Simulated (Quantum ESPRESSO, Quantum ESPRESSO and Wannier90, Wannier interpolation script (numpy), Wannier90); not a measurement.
## Strain and the Hall conductivities of Ir

How sensitive is the Hall response of Ir to the lattice?

Main program and level: Quantum ESPRESSO and Wannier90; PBE, plane waves, spinors with spin–orbit coupling; Wannier interpolation.

Report form: the programs' logs are mostly left out.

The database entry behind the starting cell differs from later determinations by our own check (0.1 to 0.3 % short, probably kX units), so it need not match the best structure at ambient conditions.

### 1. Set-up

It takes space group Fm-3m (No. 225, cubic). Conventional cell: a = 3.831 Å, b = 3.831 Å, c = 3.831 Å, α = 90.00°, β = 90.00°, γ = 90.00°. Ir has 12 Ir at 2.71 Å nearest.

The cell is taken from the Crystallography Open Database. 

### 2. Self-consistent run, Quantum ESPRESSO

Without spin–orbit coupling the spin Hall conductivity of a non-magnetic crystal vanishes, so the run uses two-component states. It also sets the energy scale for the windows of the Wannier step.

scf.in

```
&control
  calculation = 'scf', prefix = 'w', outdir = './tmp', pseudo_dir = './pseudo'
/
&system
  ibrav = 0, nat = 1, ntyp = 1
  ecutwfc = 58
  occupations = 'smearing', smearing = 'fd', degauss = 0.003675
  nbnd = 29
  noncolin = .true., lspinorb = .true.
/
&electrons
  conv_thr = 1e-09, mixing_beta = 0.4, mixing_mode = 'plain', electron_maxstep = 100
/
CELL_PARAMETERS angstrom
 0.00000000 1.91560000 1.91560000
 1.91560000 0.00000000 1.91560000
 1.91560000 1.91560000 0.00000000
ATOMIC_SPECIES
 Ir 1.0 Ir.upf
ATOMIC_POSITIONS crystal
 Ir 0.00000000 0.00000000 0.00000000
K_POINTS automatic
 9 9 9 0 0 0
```

The run is started by

```
OMP_NUM_THREADS=1 mpirun -n 4 pw.x -nk 4 -in scf.in > scf.out
```

The job ended after 4.6 s (4 MPI ranks of Arm Neoverse V2, shared host).

Numbers from this step:

```
Fermi energy : 26.15 eV
```

The run, held to time reversal, converged; its Fermi energy lies at 26.15 eV on this program's zero.

### 3. States on the Wannier mesh

This interface needs every point of a uniform mesh, without symmetry, and many empty states for the outer window.

nscf.in

```
&control
  calculation = 'nscf', prefix = 'w', outdir = './tmp', pseudo_dir = './pseudo', verbosity = 'low'
/
&system
  ibrav = 0, nat = 1, ntyp = 1
  ecutwfc = 58
  occupations = 'smearing', smearing = 'fd', degauss = 0.003675
  nbnd = 46
  noncolin = .true., lspinorb = .true.
  nosym = .true., noinv = .true.
/
&electrons
  conv_thr = 1e-09, mixing_beta = 0.4, mixing_mode = 'plain', electron_maxstep = 100, diago_full_acc = .true.
/
CELL_PARAMETERS angstrom
 0.00000000 1.91560000 1.91560000
 1.91560000 0.00000000 1.91560000
 1.91560000 1.91560000 0.00000000
ATOMIC_SPECIES
 Ir 1.0 Ir.upf
ATOMIC_POSITIONS crystal
 Ir 0.00000000 0.00000000 0.00000000
K_POINTS crystal
216
 0.0000000000 0.0000000000 0.0000000000 0.00462963
 0.0000000000 0.0000000000 0.1666666667 0.00462963
 0.0000000000 0.0000000000 0.3333333333 0.00462963
 ... (the rest of the uniform mesh)
```

The run is started by

```
OMP_NUM_THREADS=1 mpirun -n 4 pw.x -nk 4 -in nscf.in > nscf.out
```

Run time: 46 s. Hardware: 4 MPI ranks; 3 min of CPU time.

### 4. The interface to Wannier90

Overlaps between neighbouring points give spreads and the position operator; the spin matrices serve the spin current.

pw2wan.in

```
&inputpp
  outdir = './tmp', prefix = 'w', seedname = 'w'
  write_mmn = .true., write_amn = .true., write_spn = .true., spn_formatted = .true.
/
```

The run is started by

```
OMP_NUM_THREADS=1 mpirun -n 4 pw2wannier90.x -in pw2wan.in > pw2wannier90.out
```

The job ended after 12 s (4 MPI ranks; 49 s of CPU time).

### 5. Wannier90

The subspace is chosen for smoothness across the zone with the frozen states kept; with no localisation steps the functions are the projections of the trial orbitals on that subspace.

w.win

```
num_wann = 18
num_bands = 38
exclude_bands = 1-8
dis_win_max = 69.41
dis_froz_max = 29.15
dis_num_iter = 100
dis_conv_tol = 1e-7
dis_mix_ratio = 0.8
num_iter = 0
conv_tol = 1e-6
conv_window = 4
num_print_cycles = 50
guiding_centres = true
spinors = true
spn_formatted = true
write_u_matrices = true
begin projections
f=0.000000,0.000000,0.000000:s;p;d
end projections
begin unit_cell_cart
ang
 0.00000000 1.91560000 1.91560000
 1.91560000 0.00000000 1.91560000
 1.91560000 1.91560000 0.00000000
end unit_cell_cart
begin atoms_frac
Ir 0.00000000 0.00000000 0.00000000
end atoms_frac
mp_grid = 6 6 6
begin kpoints
 0.0000000000 0.0000000000 0.0000000000
 0.0000000000 0.0000000000 0.1666666667
 0.0000000000 0.0000000000 0.3333333333
 ... (the rest of the uniform mesh)
end kpoints
```

The run is started by

```
OMP_NUM_THREADS=1 mpirun -n 4 wannier90.x w > wannier90.out
```

Numbers from this step:

* gauge-invariant spread: 14.66 Å²
* diagonal spread: 0.003193 Å²
* off-diagonal spread: 10.53 Å²
* total spread: 25.19 Å²

Interpolated by postw90 (geninterp) along a path through the zone, the model misses the run's bands near the Fermi energy by 13 meV r.m.s. (95 meV at most).

### 6. Berry-phase sums

The spin Berry curvature peaks sharply where spin–orbit coupling splits states near the Fermi energy, so the sum is repeated on finer meshes, and a temperature smooths the occupation step.

A script takes Wannier90's subspace and gauge as they are, with no iterations of its own, and reads the exact spin matrices. Pairs of states closer than 0.02 eV are damped in the spin and orbital sums (the key broadening serves the optics alone). Meshes are rounded to multiples of the Wannier mesh, and the results are averaged over the point group, which imposes its zeros and equalities. The key l_leaves_out drops the listed p shells from the orbital operator. 

berry.in

```
seed = w
model = wannier90
reduce_mesh = true
fermi_energy = 26.14858
temperature = 100
threads = 4
electrons = 9
meshes = 42 42 42  96 96 96  144 144 144
outer_window = 14.75 69.41
frozen_window = 14.75 29.15
l_leaves_out = 2  # p shells of the metals
broadening = 0.1
```

The run is started by

```
python berry.py berry.in
```

It took 27 s on 4 threads; peak memory 0.26 GiB.

Counting electrons on the dense mesh moves the Fermi energy by +36 meV from the typed one; the mesh and smearing of the self-consistent run and the miss of the model all enter. All sums of the script use the moved value.

The model follows the run's bands within 1.5 eV of the Fermi energy to 13 meV r.m.s. and 95 meV at worst, inside the 50 and 400 meV that were set as limits.

On the meshes from coarse to fine the spin Hall component z:xy at 100 K reads 281, 280 and 287 (hbar/e) S/cm. The last step changes it by about 3 %, so at the Fermi energy the sum has settled for this model.

T = 100 K, mesh [144, 144, 144]. The spin Hall conductivity, z:xy = x:yz = y:zx by shift of the Fermi energy, zero at the neutral filling:

```
shift of the Fermi energy (eV)  spin Hall conductivity, z:xy = x:yz = y:zx ((hbar/e) S/cm)
                         -1.50                                                        -513
                         -1.40                                                        -590
                         -1.30                                                        -650
                         -1.20                                                        -712
                         -1.10                                                        -634
                         -1.00                                                        -463
                         -0.90                                                        -390
                         -0.80                                                        -328
                         -0.65                                                        -241
                         -0.55                                                        -181
                         -0.45                                                        -115
                         -0.35                                                       -43.4
                         -0.25                                                        37.5
                         -0.15                                                         126
                         -0.05                                                         227
                          0.00                                                         287
                          0.05                                                         343
                          0.15                                                         477
                          0.25                                                         617
                          0.35                                                         759
                          0.45                                                         904
                          0.55                                                        1054
                          0.65                                                        1248
                          0.80                                                        1740
                          0.90                                                        1953
                          1.00                                                        1987
                          1.10                                                        1949
                          1.20                                                        1859
                          1.30                                                        1736
                          1.40                                                        1595
                          1.50                                                        1480
```

### 7. SCF on spinors, Quantum ESPRESSO

The cell is changed (volume strain +0.060, counted from the unstrained cell), and the chain is run anew.

The cell differs from the one that the last finished run ended in (a 2.709 → 2.762 Å, b 2.709 → 2.762 Å, c 2.709 → 2.762 Å).

Changes to scf.in since step 2:

```diff
@@ -14,5 +14,5 @@
 CELL_PARAMETERS angstrom
- 0.00000000 1.91560000 1.91560000
- 1.91560000 0.00000000 1.91560000
- 1.91560000 1.91560000 0.00000000
+ 0.00000000 1.95317032 1.95317032
+ 1.95317032 0.00000000 1.95317032
+ 1.95317032 1.95317032 0.00000000
 ATOMIC_SPECIES
```

The run is started by

```
OMP_NUM_THREADS=1 mpirun -n 4 pw.x -nk 4 -in scf.in > scf.out
```

Elapsed: 4.7 s, on 4 MPI ranks.

Numbers from this step:

```yaml
fermi_energy: 24.30 eV
```

The run, held to time reversal, converged; its Fermi energy lies at 24.30 eV on this program's zero.

### 8. Wannier90

Wannier90 is run for this member, with no localisation steps.

Changes to w.win since step 5:

```diff
@@ -3,4 +3,4 @@
 exclude_bands = 1-8
-dis_win_max = 69.41
-dis_froz_max = 29.15
+dis_win_max = 65.98
+dis_froz_max = 27.3
 dis_num_iter = 100
@@ -21,5 +21,5 @@
 ang
- 0.00000000 1.91560000 1.91560000
- 1.91560000 0.00000000 1.91560000
- 1.91560000 1.91560000 0.00000000
+ 0.00000000 1.95317032 1.95317032
+ 1.95317032 0.00000000 1.95317032
+ 1.95317032 1.95317032 0.00000000
 end unit_cell_cart
```

The run is started by

```
OMP_NUM_THREADS=1 mpirun -n 4 wannier90.x w > wannier90.out
```

Numbers from this step:

```
gauge-invariant spread : 14.85 Å²
diagonal spread        : 0.002959 Å²
off-diagonal spread    : 10.65 Å²
total spread           : 25.51 Å²
```

Interpolated by postw90 (geninterp) along a path through the zone, the model misses the run's bands near the Fermi energy by 12 meV r.m.s. (83 meV at most).

### 9. Interpolation on dense meshes

The same sums are made on Wannier90's model.

berry.in

```
seed = w
model = wannier90
reduce_mesh = true
fermi_energy = 24.29969
temperature = 100
threads = 4
electrons = 9
meshes = 42 42 42  90 90 90  138 138 138
outer_window = 13.51 65.98
frozen_window = 13.51 27.3
l_leaves_out = 2  # p shells of the metals
broadening = 0.1
```

The run is started by

```
python berry.py berry.in
```

It took 25 s on 4 threads; peak memory 0.26 GiB; 92 s of CPU time.

Counting electrons on the dense mesh moves the Fermi energy by +36 meV from the typed one; the mesh and smearing of the self-consistent run and the miss of the model all enter. All sums of the script use the moved value.

The model follows the run's bands within 1.5 eV of the Fermi energy to 12 meV r.m.s. and 83 meV at worst, inside the 50 and 400 meV that were set as limits.

On the meshes from coarse to fine the spin Hall component z:xy at 100 K reads 342, 344 and 353 (hbar/e) S/cm. The last step changes it by about 3 %, so at the Fermi energy the sum has settled for this model.

### 10. SCF on spinors, Quantum ESPRESSO

The cell is changed (volume strain -0.060, counted from the unstrained cell), and the chain is run anew.

The cell differs from the one that the last finished run ended in (a 2.762 → 2.654 Å, b 2.762 → 2.654 Å, c 2.762 → 2.654 Å).

Changes to scf.in since step 7:

```diff
@@ -14,5 +14,5 @@
 CELL_PARAMETERS angstrom
- 0.00000000 1.95317032 1.95317032
- 1.95317032 0.00000000 1.95317032
- 1.95317032 1.95317032 0.00000000
+ 0.00000000 1.87649515 1.87649515
+ 1.87649515 0.00000000 1.87649515
+ 1.87649515 1.87649515 0.00000000
 ATOMIC_SPECIES
@@ -22,2 +22,2 @@
 K_POINTS automatic
- 9 9 9 0 0 0
+ 10 10 10 0 0 0
```

The run is started by

```
OMP_NUM_THREADS=1 mpirun -n 4 pw.x -nk 4 -in scf.in > scf.out
```

Elapsed: 5.6 s, on 4 MPI ranks; 22 s of CPU time.

Numbers from this step:

* Fermi energy: 28.38 eV

The run, held to time reversal, converged; its Fermi energy lies at 28.38 eV on this program's zero.

### 11. Wannier90

Changes to w.win since step 8:

```diff
@@ -3,4 +3,4 @@
 exclude_bands = 1-8
-dis_win_max = 65.98
-dis_froz_max = 27.3
+dis_win_max = 72.79
+dis_froz_max = 31.38
 dis_num_iter = 100
@@ -21,5 +21,5 @@
 ang
- 0.00000000 1.95317032 1.95317032
- 1.95317032 0.00000000 1.95317032
- 1.95317032 1.95317032 0.00000000
+ 0.00000000 1.87649515 1.87649515
+ 1.87649515 0.00000000 1.87649515
+ 1.87649515 1.87649515 0.00000000
 end unit_cell_cart
```

The run is started by

```
OMP_NUM_THREADS=1 mpirun -n 4 wannier90.x w > wannier90.out
```

Read from the output:

```yaml
gauge_invariant_spread: 14.49 Å²
diagonal_spread: 0.004190 Å²
off_diagonal_spread: 10.42 Å²
total_spread: 24.91 Å²
```

Interpolated by postw90 (geninterp) along a path through the zone, the model misses the run's bands near the Fermi energy by 9 meV r.m.s. (57 meV at most).

### 12. Interpolation on dense meshes

berry.in

```
seed = w
model = wannier90
reduce_mesh = true
fermi_energy = 28.37717
temperature = 100
threads = 4
electrons = 9
meshes = 48 48 48  96 96 96  144 144 144
outer_window = 16.17 72.79
frozen_window = 16.17 31.38
l_leaves_out = 2  # p shells of the metals
broadening = 0.1
```

The run is started by

```
python berry.py berry.in
```

Elapsed: 32 s, on 4 threads; peak memory 0.26 GiB; 2 min of CPU time.

Counting electrons on the dense mesh moves the Fermi energy by -105 meV from the typed one; the mesh and smearing of the self-consistent run and the miss of the model all enter. All sums of the script use the moved value.

The model follows the run's bands within 1.5 eV of the Fermi energy to 9 meV r.m.s. and 57 meV at worst, inside the 50 and 400 meV that were set as limits.

On the meshes from coarse to fine the spin Hall component z:xy at 100 K reads 217, 210 and 219 (hbar/e) S/cm. The last step changes it by about 4 %.

### 13. The runs together

```
                 run  spin Hall conductivity ((hbar/e) S/cm)  miss along the path near the Fermi energy, r.m.s. (eV)
          unstrained                                     287                                                   0.013
volume strain +0.060                                     353                                                  0.0117
volume strain -0.060                                     219                                                   0.009
```

The runs together, line z:xy. Spin Hall conductivity, z:xy against shift of the Fermi energy, zero at the neutral filling; values in (hbar/e) S/cm:

```
shift of the Fermi energy (eV)  unstrained  volume strain +0.060  volume strain -0.060
                         -1.50        -513                  -465                  -615
                         -1.40        -590                  -490                  -673
                         -1.35        -619                  -524                  -705
                         -1.25        -678                  -595                  -726
                         -1.20        -712                  -625                  -580
                         -1.10        -634                  -688                  -459
                         -1.00        -463                  -636                  -398
                         -0.95        -423                  -505                  -371
                         -0.85        -357                  -407                  -323
                         -0.75        -299                  -334                  -275
                         -0.70        -270                  -299                  -250
                         -0.60        -211                  -231                  -201
                         -0.55        -181                  -195                  -174
                         -0.45        -115                  -121                  -120
                         -0.35       -43.4                 -37.3                 -59.4
                         -0.30        -5.9                   5.5                   -26
                         -0.20        78.5                   105                  43.7
                         -0.10         176                   221                   125
                         -0.05         227                   279                   167
                          0.00         287                   353                   219
                          0.05         343                   420                   264
                          0.10         413                   497                   321
                          0.20         549                   642                   435
                          0.30         686                   786                   568
                          0.35         759                   860                   635
                          0.45         904                  1014                   771
                          0.55        1054                  1220                   915
                          0.60        1137                  1383                   987
                          0.70        1391                  1761                  1145
                          0.75        1563                  1916                  1241
                          0.85        1882                  2028                  1506
                          0.95        1987                  2015                  1815
                          1.00        1987                  1983                  1899
                          1.10        1949                  1873                  1941
                          1.20        1859                  1736                  1904
                          1.25        1798                  1665                  1872
                          1.35        1666                  1538                  1812
                          1.40        1595                  1475                  1715
                          1.50        1480                  1370                  1590
```

The three components z:xy, x:yz and y:zx, in (ħ/e) S/cm:

```
                 run  z:xy  x:yz  y:zx
          unstrained   287   287   287
volume strain +0.060   353   353   353
volume strain -0.060   219   219   219
```

### 14. What came out

| Property | Result |
| --- | --- |
| spin Hall conductivity z:xy, unstrained | 287 (hbar/e) S/cm |
| spin Hall conductivity z:xy, volume strain +0.060 | 353 (hbar/e) S/cm |
| spin Hall conductivity z:xy, volume strain -0.060 | 219 (hbar/e) S/cm |

**Reading.** The three components, equal by symmetry, span 219 to 353 (ħ/e) S/cm over the 3 runs whose values stand. Only the intrinsic part is computed; wherever there are carriers, scattering adds side-jump and skew parts of either sign.

[Logs and program files are shortened in this print: banners, set-up blocks, solver, clock and traceback lines can be left out without a mark of their own.]

[Logs are printed without paths, hosts, clocks, repeated set-up lines and the standing remarks that a program may print on its own settings, such as how far it seeks lower states.]

[Hosts, paths, dates, database ids (printed as entryN), source tags and the programs' standing remarks are cut or masked in the printed files.]

[Where a cell is said to come from a database of computed structures, the database is the Materials Project.]

[Lattice constants of own cells that a recipe calls measured were typed without a cited source.]

[This study's Quantum ESPRESSO runs used version 7.5.]
